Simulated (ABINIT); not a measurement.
# How the form of the self-energy moves the gap of TlBr (Pm-3m), part 2 of 2

Wanted: the gap of TlBr (Pm-3m) under several approximations, with cost.

ABINIT 10.8.3; PBE and many-body steps on it, plane waves. Known limits of the many-body steps: not at the basis limit; no spin-orbit coupling; coarse k mesh.

So far. Step 5 (G0W0, Hybertsen-Louie plasmon pole): Against G0W0 in ABINIT (4×4×4 mesh, 281 bands, screening to 228.6 eV, Godby-Needs plasmon pole), the gap moves by +0.108 eV. Step 6 (G0W0, von der Linden-Horsch plasmon pole): Against G0W0 in ABINIT (4×4×4 mesh, 281 bands, screening to 228.6 eV, Godby-Needs plasmon pole), the gap moves by +0.103 eV.

### Step 7. G0W0, Engel-Farid plasmon pole

Level of this step: G0W0 on PBE, plane waves, norm-conserving pseudopotentials (ABINIT).

Contents of run.abi:

```
acell 3*1.0 Angstrom
rprim 
  3.980000000000 0.000000000000 0.000000000000
  0.000000000000 3.980000000000 0.000000000000
  0.000000000000 0.000000000000 3.980000000000
ntypat 2
znucl 81 35
natom 2
typat 1 2
xred 
  0.000000000000 0.000000000000 0.000000000000
  0.500000000000 0.500000000000 0.500000000000
pp_dirpath "pseudos"
pseudos "Tl.upf, Br.upf"
ecut 34
ngkpt 4 4 4
nshiftk 1
shiftk 0 0 0
kptopt 1
chksymbreak 0
istwfk *1
occopt 1
irdwfk 1
optdriver 4
nband 281
gwcalctyp 0
ecutsigx 34
symsigma 1
nkptgw 2
kptgw 
  0.5000000000 0.0000000000 0.0000000000
  0.0000000000 0.0000000000 0.0000000000
bdgw 
  17 22
  17 21
ecuteps 8.4
irdscr 1
ppmodel 4
indata_prefix "in"
outdata_prefix "out"
tmpdata_prefix "tmp"
```

The run is started by

```
$ OMP_NUM_THREADS=1 mpirun -n 4 abinit run.abi > log
```

The log of the run:

```text
.Version 10.8.3 of ABINIT. v10.8.2 released Aug 2026.

 Symmetries : space group Pm -3 m (#221); Bravais cP (primitive cubic)
[... echo of the input left out ...]
== DATASET  1 ==================================================================
-   mpi_nproc: 4, omp_nthreads: 1 (-1 if OMP is not activated)

--- !DatasetInfo
iteration_state: {dtset: 1, }
dimensions: {natom: 2, nkpt: 10, mband: 281, nsppol: 1, nspinor: 1, nspden: 1, mpw: 4068, }
cutoff_energies: {ecut:  34.0, pawecutdg:  -1.0, }
[...]
Band     E0 <VxcDFT>   SigX SigC(E0)      Z dSigC/dE  Sig(E)    E-E0       E
[...]
20  10.846  -8.544  -4.214  -4.238   0.832  -0.202  -8.467   0.077  10.922
       21  10.846  -8.544  -4.214  -4.238   0.832  -0.202  -8.467   0.077  10.922

== END DATASET(S) ==============================================================
================================================================================

 -outvars: echo values of variables after computation  --------
           etotal      0.0000000000E+00
            nband         281
             nkpt          10
          spgroup         221
 [... the other variables as echoed above ...]

 Calculation completed.
```

Elapsed: 41 s, on 4 MPI ranks of Arm Neoverse V1, shared host; peak memory 2 GiB.

This step gave:

* G0W0 gap on the points computed: 3.538 eV
* starting gap on the mesh: 1.862 eV
* k of the valence top: 0.5, 0, 0
* k of the conduction bottom: 0.5, 0, 0
* least direct G0W0 gap on the computed points: 3.538 eV

Against G0W0 in ABINIT (4×4×4 mesh, 281 bands, screening to 228.6 eV, Godby-Needs plasmon pole), the gap moves by +0.017 eV.

### Step 8. One-shot Hartree-Fock

This step: one-shot Hartree-Fock on PBE, plane waves, norm-conserving pseudopotentials.

Edit run.abi of step 7 so:

```diff
@@ -24,4 +24,4 @@
 optdriver 4
-nband 281
-gwcalctyp 0
+nband 23
+gwcalctyp 5
 ecutsigx 34
@@ -35,5 +35,4 @@
   17 21
-ecuteps 8.4
-irdscr 1
-ppmodel 4
+ixc_sigma 40
+fftgw 31
 indata_prefix "in"
```

The log of the run:

```text
.Version 10.8.3 of ABINIT. v10.8.2 released Aug 2026.

 Symmetries : space group Pm -3 m (#221); Bravais cP (primitive cubic)
[... echo of the input left out ...]
== DATASET  1 ==================================================================
-   mpi_nproc: 4, omp_nthreads: 1 (-1 if OMP is not activated)

--- !DatasetInfo
iteration_state: {dtset: 1, }
dimensions: {natom: 2, nkpt: 10, mband: 23, nsppol: 1, nspinor: 1, nspden: 1, mpw: 4068, }
cutoff_energies: {ecut:  34.0, pawecutdg:  -1.0, }
[...]
Band     E0 <VxcDFT>   SigX SigC(E0)      Z dSigC/dE  Sig(E)    E-E0       E
[...]
20  10.846  -8.544  -4.214   0.000   1.000   0.000  -4.214   4.330  15.176
       21  10.846  -8.544  -4.214   0.000   1.000   0.000  -4.214   4.330  15.176

== END DATASET(S) ==============================================================
================================================================================

 -outvars: echo values of variables after computation  --------
           etotal      0.0000000000E+00
            nband          23
             nkpt          10
          spgroup         221
 [... the other variables as echoed above ...]

 Calculation completed.
```

Run time: 3.6 s. Hardware: 4 MPI ranks; peak memory 0.67 GiB; 14 s of CPU time.

Numbers from this step:

* quasiparticle gap on the points computed: 8.583 eV
* starting gap on the mesh: 1.862 eV
* k of the valence top: 0.5, 0, 0
* k of the conduction bottom: 0.5, 0, 0
* least direct quasiparticle gap on the computed points: 8.583 eV

Against G0W0 in ABINIT (4×4×4 mesh, 281 bands, screening to 228.6 eV, Godby-Needs plasmon pole), the gap moves by +5.062 eV.

### Step 9. Screening, 4×4×4 mesh, 281 bands, screening to 228.6 eV

This step: RPA screening on PBE, plane waves, norm-conserving pseudopotentials.

Edit run.abi of step 8 so:

```diff
@@ -23,16 +23,11 @@
 irdwfk 1
-optdriver 4
-nband 23
-gwcalctyp 5
-ecutsigx 34
-symsigma 1
-nkptgw 2
-kptgw 
-  0.5000000000 0.0000000000 0.0000000000
-  0.0000000000 0.0000000000 0.0000000000
-bdgw 
-  17 22
-  17 21
-ixc_sigma 40
-fftgw 31
+optdriver 3
+nband 281
+ecuteps 8.4
+inclvkb 2
+awtr 1
+symchi 1
+gwcalctyp 1
+nfreqre 0
+nfreqim 16
 indata_prefix "in"
```

The log of the run:

```text
.Version 10.8.3 of ABINIT. v10.8.2 released Aug 2026.

 Symmetries : space group Pm -3 m (#221); Bravais cP (primitive cubic)
[... echo of the input left out ...]
== DATASET  1 ==================================================================
-   mpi_nproc: 4, omp_nthreads: 1 (-1 if OMP is not activated)

--- !DatasetInfo
iteration_state: {dtset: 1, }
dimensions: {natom: 2, nkpt: 10, mband: 281, nsppol: 1, nspinor: 1, nspden: 1, mpw: 4068, }
cutoff_energies: {ecut:  34.0, pawecutdg:  -1.0, }
electrons: {nelect:   3.80000000E+01, charge:   0.00000000E+00, occopt:   1.00000000E+00, tsmear:   1.00000000E-02, }

 SCREENING: Calculation of the susceptibility and dielectric matrices

 Based on a program developped by R.W. Godby, V. Olevano, G. Onida, and L. Reining.
 Incorporated in ABINIT by V. Olevano, G.-M. Rignanese, and M. Torrent.
.Using double precision arithmetic ; gwpc =  8

[... cell and pseudopotentials left out ...]
--------------------------------------------------------------------------------

 ==== K-mesh for the wavefunctions ====
 Number of points in the irreducible wedge :    10
[... list of points left out ...]
 Together with 48 symmetry operations and time-reversal symmetry
 yields    64 points in the full Brillouin Zone.

 ==== Q-mesh for the screening function ====
 Number of points in the irreducible wedge :    10
[... list of points left out ...]
 Together with 48 symmetry operations and time-reversal symmetry
 yields    64 points in the full Brillouin Zone.

 setmesh: FFT mesh size selected  =    30x   30x   30
          total number of points  =        27000

 vcoul_init : cutoff-mode = AUXILIARY_FUNCTION
 q-points for optical limit:   1
     1)      0.000010    0.000020    0.000030

- screening: taking advantage of time-reversal symmetry
- Maximum band index for partially occupied states nbvw = 19
- Remaining bands to be divided among processors   nbcw = 262
- Number of bands treated by each node ~65

 Number of electrons calculated from density =   38.0000; Expected =   38.0000
 average of density, n =  0.089318
 r_s =    1.3878
 omega_plasma =   28.8287 [eV]

 calculating chi0 at frequencies [eV] :
  1    0.000000E+00    0.000000E+00
  2    0.000000E+00    5.107465E+03
  3    0.000000E+00    9.547064E+02
[...]
16    0.000000E+00    7.755887E-01
 17    0.000000E+00    1.449759E-01

--------------------------------------------------------------------------------
  q-point number  1        q = ( 0.000000, 0.000000, 0.000000) [r.l.u.]
--------------------------------------------------------------------------------
[... chi0 elements left out ...]
  [... further frequencies ...]

 No. of calculated frequencies >  15, stop printing
 For q-point:  0.000010 0.000020 0.000030
  dielectric constant =   6.5258
  dielectric constant without local fields =   7.5514

  Average fulfillment of the sum rule on Im[epsilon] for q-point    1 :     92.28  [%]
[... wings left out ...]
  q-point number  2        q = ( 0.250000, 0.000000, 0.000000) [r.l.u.]
--------------------------------------------------------------------------------
[... chi0 elements left out ...]
  [... further frequencies ...]

 No. of calculated frequencies >  15, stop printing
  Average fulfillment of the sum rule on Im[epsilon] for q-point    2 :    103.85  [%]

 [... 8 further q-points ...]
```

The job ended after 32 min (4 MPI ranks; peak memory 2.3 GiB).

Numbers from this step:

* ε∞ with local fields, on this mesh, along the program's q direction: 6.526
* the same without local fields: 7.551
* plasma frequency: 28.83 eV
* plane waves in the screening matrix: 485

### Step 10. G0W0, analytic continuation

This step: G0W0 on PBE, plane waves, norm-conserving pseudopotentials.

Edit run.abi of step 9 so:

```diff
@@ -23,11 +23,18 @@
 irdwfk 1
-optdriver 3
+optdriver 4
 nband 281
+gwcalctyp 1
+ecutsigx 34
+symsigma 1
+nkptgw 2
+kptgw 
+  0.5000000000 0.0000000000 0.0000000000
+  0.0000000000 0.0000000000 0.0000000000
+bdgw 
+  17 22
+  17 21
 ecuteps 8.4
-inclvkb 2
-awtr 1
-symchi 1
-gwcalctyp 1
-nfreqre 0
-nfreqim 16
+irdscr 1
+nomegasi 12
+omegasimax 25 eV
 indata_prefix "in"
```

The log of the run:

```text
.Version 10.8.3 of ABINIT. v10.8.2 released Aug 2026.

 Symmetries : space group Pm -3 m (#221); Bravais cP (primitive cubic)
[... echo of the input left out ...]
== DATASET  1 ==================================================================
-   mpi_nproc: 4, omp_nthreads: 1 (-1 if OMP is not activated)

--- !DatasetInfo
iteration_state: {dtset: 1, }
dimensions: {natom: 2, nkpt: 10, mband: 281, nsppol: 1, nspinor: 1, nspden: 1, mpw: 4068, }
cutoff_energies: {ecut:  34.0, pawecutdg:  -1.0, }
[...]
Band     E0 <VxcDFT>   SigX SigC(E0)      Z dSigC/dE  Sig(E)    E-E0       E
[...]
21   6.088  -8.544  -4.214  -4.014   0.826  -0.210  -8.285   0.259   6.347
       21   0.000   0.000   0.000  -0.069  -0.018  -0.027  -0.063  -0.063  -0.063

== END DATASET(S) ==============================================================
================================================================================

 -outvars: echo values of variables after computation  --------
           etotal      0.0000000000E+00
            nband         281
             nkpt          10
          spgroup         221
 [... the other variables as echoed above ...]

 Calculation completed.
```

Run time: 80 s. Hardware: 4 MPI ranks; peak memory 3.1 GiB; 5.3 min of CPU time.

This step gave:

* G0W0 gap on the points computed: 3.368 eV
* starting gap on the mesh: 1.862 eV
* k of the valence top: 0.5, 0, 0
* k of the conduction bottom: 0.5, 0, 0
* least direct G0W0 gap on the computed points: 3.368 eV

Against G0W0 in ABINIT (4×4×4 mesh, 281 bands, screening to 228.6 eV, Godby-Needs plasmon pole), the gap moves by −0.153 eV.

### Step 11. Side by side

Times are wall times on 4 MPI ranks of Arm Neoverse V1, shared host, good to a factor of about two. A run's time includes the screening step that it read.

```tsv
run	mesh	bands	screening cutoff (eV)	DFT gap (eV)	gap on the mesh (eV)	direct (eV)	ε∞ used	time
G0W0, Godby-Needs plasmon pole	4×4×4	281	228.6	1.862	3.521	3.521	6.53	8.2 min
G0W0, Hybertsen-Louie plasmon pole	4×4×4	281	228.6	1.862	3.629	3.629	6.53	8.2 min
G0W0, von der Linden-Horsch plasmon pole	4×4×4	281	228.6	1.862	3.624	3.624	6.53	6.8 min
G0W0, Engel-Farid plasmon pole	4×4×4	281	228.6	1.862	3.538	3.538	6.53	6.8 min
one-shot Hartree-Fock	4×4×4	-	-	1.862	8.583	8.583	-	3.6 s
G0W0, analytic continuation	4×4×4	281	228.6	1.862	3.368	3.368	6.53	33 min
```

### Step 12. Results

```
G0W0, Godby-Needs plasmon pole           : 3.521 eV
G0W0, Hybertsen-Louie plasmon pole       : 3.629 eV
G0W0, von der Linden-Horsch plasmon pole : 3.624 eV
G0W0, Engel-Farid plasmon pole           : 3.538 eV
one-shot Hartree-Fock                    : 8.583 eV
G0W0, analytic continuation              : 3.368 eV
known limits                             : not at the basis limit; no spin-orbit coupling; coarse k mesh
```

What this shows: G0W0, Hybertsen-Louie plasmon pole: +0.108 eV against G0W0, Godby-Needs plasmon pole. G0W0, von der Linden-Horsch plasmon pole: +0.103 eV against G0W0, Godby-Needs plasmon pole. G0W0, Engel-Farid plasmon pole: +0.017 eV against G0W0, Godby-Needs plasmon pole. One-shot Hartree-Fock: +5.062 eV against G0W0, Godby-Needs plasmon pole. G0W0, analytic continuation: −0.153 eV against G0W0, Godby-Needs plasmon pole. Bare exchange alone opens the gap to 8.58 eV; against G0W0, correlation takes back 5.06 eV. Bands and cutoff are finite, so the gap is not at the basis limit. The miss can reach some tenths of an eV and take either sign; the mesh is an error of its own. In the G0W0 runs levels were corrected at 2 k points alone, so a gap called «on the mesh» is the least over those, and an edge elsewhere would be missed. The 4×4×4 mesh is coarse for this cell, which bears on the long-range parts of exchange and screening. Where an edge is built on 6p states of lead, bismuth or thallium, scalar-relativistic gaps usually stand too wide, by a few tenths to over one eV. The many-body steps are scalar-relativistic: spin-orbit coupling is not in them.

[Paths, hosts, dates, memory and timing lines, banners, echoed tables and standing remarks are left out of the program output.]

[Logs are printed without paths, hosts, clocks, repeated set-up lines and the standing remarks that a program may print on its own settings, such as how far it seeks lower states.]

[Runs of the session that timed out or met a known fault of the program may be left out.]

[Hosts, paths, dates, database ids (printed as entryN), source tags and the programs' standing remarks are cut or masked in the printed files.]

[G0W0 gaps are taken among the corrected bands and points alone; a level outside them can change the order at an edge.]

[Where the unnamed code stands beside ABINIT at settings called matched, ABINIT's density can come from a denser mesh and the files from another edition; pairs whose starting gaps differed by over 0.03 eV were left out, so agreement reads better than it is.]
